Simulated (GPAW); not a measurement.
Consider MgSe (Fm-3m).

```cif
data_structure
_symmetry_space_group_name_H-M 'P 1'
_symmetry_Int_Tables_number 1
_cell_length_a 3.8544
_cell_length_b 3.8544
_cell_length_c 3.8544
_cell_angle_alpha 60.000
_cell_angle_beta 60.000
_cell_angle_gamma 60.000
_cell_volume 40.49
loop_
_atom_site_label
_atom_site_type_symbol
_atom_site_fract_x
_atom_site_fract_y
_atom_site_fract_z
_atom_site_occupancy
Se1 Se 0.50000 0.50000 0.50000 1
Mg2 Mg 0.00000 0.00000 0.00000 1
```

Absorber: atom 1, with 6 Mg at 2.73 Å (octahedral, site symmetry m-3m). Method: GPAW, PBE, full core hole (charged cell), 12-atom cell with 6.7 Å between holes, 4×3×4 k points, dipole transitions, Gaussian full width 2.33 eV up to 4 eV, rising linearly to 3.5 eV at 25 eV.

The database entry behind the starting cell differs from later determinations by our own check (0.1 to 0.3 % short, probably kX units), so it need not match the best structure at ambient conditions.

Where do the maxima of the Se K edge fall?

Main maxima up to 29 eV above the zero (height): 6.2 eV (1.74) and 16.8 eV (1.15). A K edge sees empty p states on the absorber. 

The Se K spectrum (energy from the lowest empty level; intensity scaled to a mean of 1 over the first 20 eV):

| E (eV) | intensity |
| --- | --- |
| -2.0 | 0.00 |
| -1.4 | 0.00 |
| -0.8 | 0.01 |
| -0.2 | 0.04 |
| 0.4 | 0.12 |
| 1.0 | 0.26 |
| 1.6 | 0.47 |
| 2.2 | 0.71 |
| 2.8 | 0.92 |
| 3.4 | 1.09 |
| 4.0 | 1.26 |
| 4.6 | 1.46 |
| 5.2 | 1.63 |
| 5.8 | 1.73 |
| 6.4 | 1.73 |
| 7.0 | 1.62 |
| 7.6 | 1.45 |
| 8.2 | 1.30 |
| 8.8 | 1.20 |
| 9.4 | 1.10 |
| 10.0 | 0.97 |
| 10.6 | 0.83 |
| 11.2 | 0.70 |
| 11.8 | 0.63 |
| 12.4 | 0.62 |
| 13.0 | 0.65 |
| 13.6 | 0.72 |
| 14.2 | 0.81 |
| 14.8 | 0.92 |
| 15.4 | 1.02 |
| 16.0 | 1.11 |
| 16.6 | 1.15 |
| 17.2 | 1.13 |
| 17.8 | 1.07 |
| 18.4 | 0.97 |
| 19.0 | 0.88 |
| 19.6 | 0.79 |
| 20.2 | 0.73 |
| 20.8 | 0.70 |
| 21.4 | 0.68 |
| 22.0 | 0.68 |
| 22.6 | 0.69 |
| 23.2 | 0.70 |
| 23.8 | 0.71 |
| 24.4 | 0.72 |
| 25.0 | 0.73 |
| 25.6 | 0.75 |
| 26.2 | 0.77 |
| 26.8 | 0.80 |
| 27.4 | 0.83 |
| 28.0 | 0.85 |
| 28.6 | 0.88 |
| 29.2 | 0.90 |
| 29.8 | 0.91 |

The script folds with a Gaussian, whereas the core hole's own line is a Lorentzian, so the onset is too steep and the first peak too high. The structure is a published determination, not relaxed.

Wall times of the underlying runs (GPAW, PBE, MgSe, cutoff 430 eV), all on 4 MPI ranks of Arm Neoverse V1, shared host:

| run | atoms | k-mesh | spectrum's k-mesh | empty bands | core hole | wall time |
| --- | --- | --- | --- | --- | --- | --- |
| SCF | 2 | 8×8×8 | – | – | – | 5.7 s |
| core-level spectrum | 12 | 3×3×3 | 4×3×4 | 147 | FCH | 2.6 min |

[Banner, clock and machine lines of the logs are left out without a mark of their own.]

[Logs are printed without paths, hosts, clocks, repeated set-up lines and the standing remarks that a program may print on its own settings, such as how far it seeks lower states.]

[Hosts, paths, dates, database ids (printed as entryN), source tags and the programs' standing remarks are cut or masked in the printed files.]

[Lists of maxima count a maximum above −3 eV only where it reaches 4 % of the highest in the window and stands out from its surroundings by 2 % of it (1.5 % where it reaches 55 %); shoulders and weaker maxima are passed over, and of the rest the first, up to two pre-edge ones and the few strongest are named.]
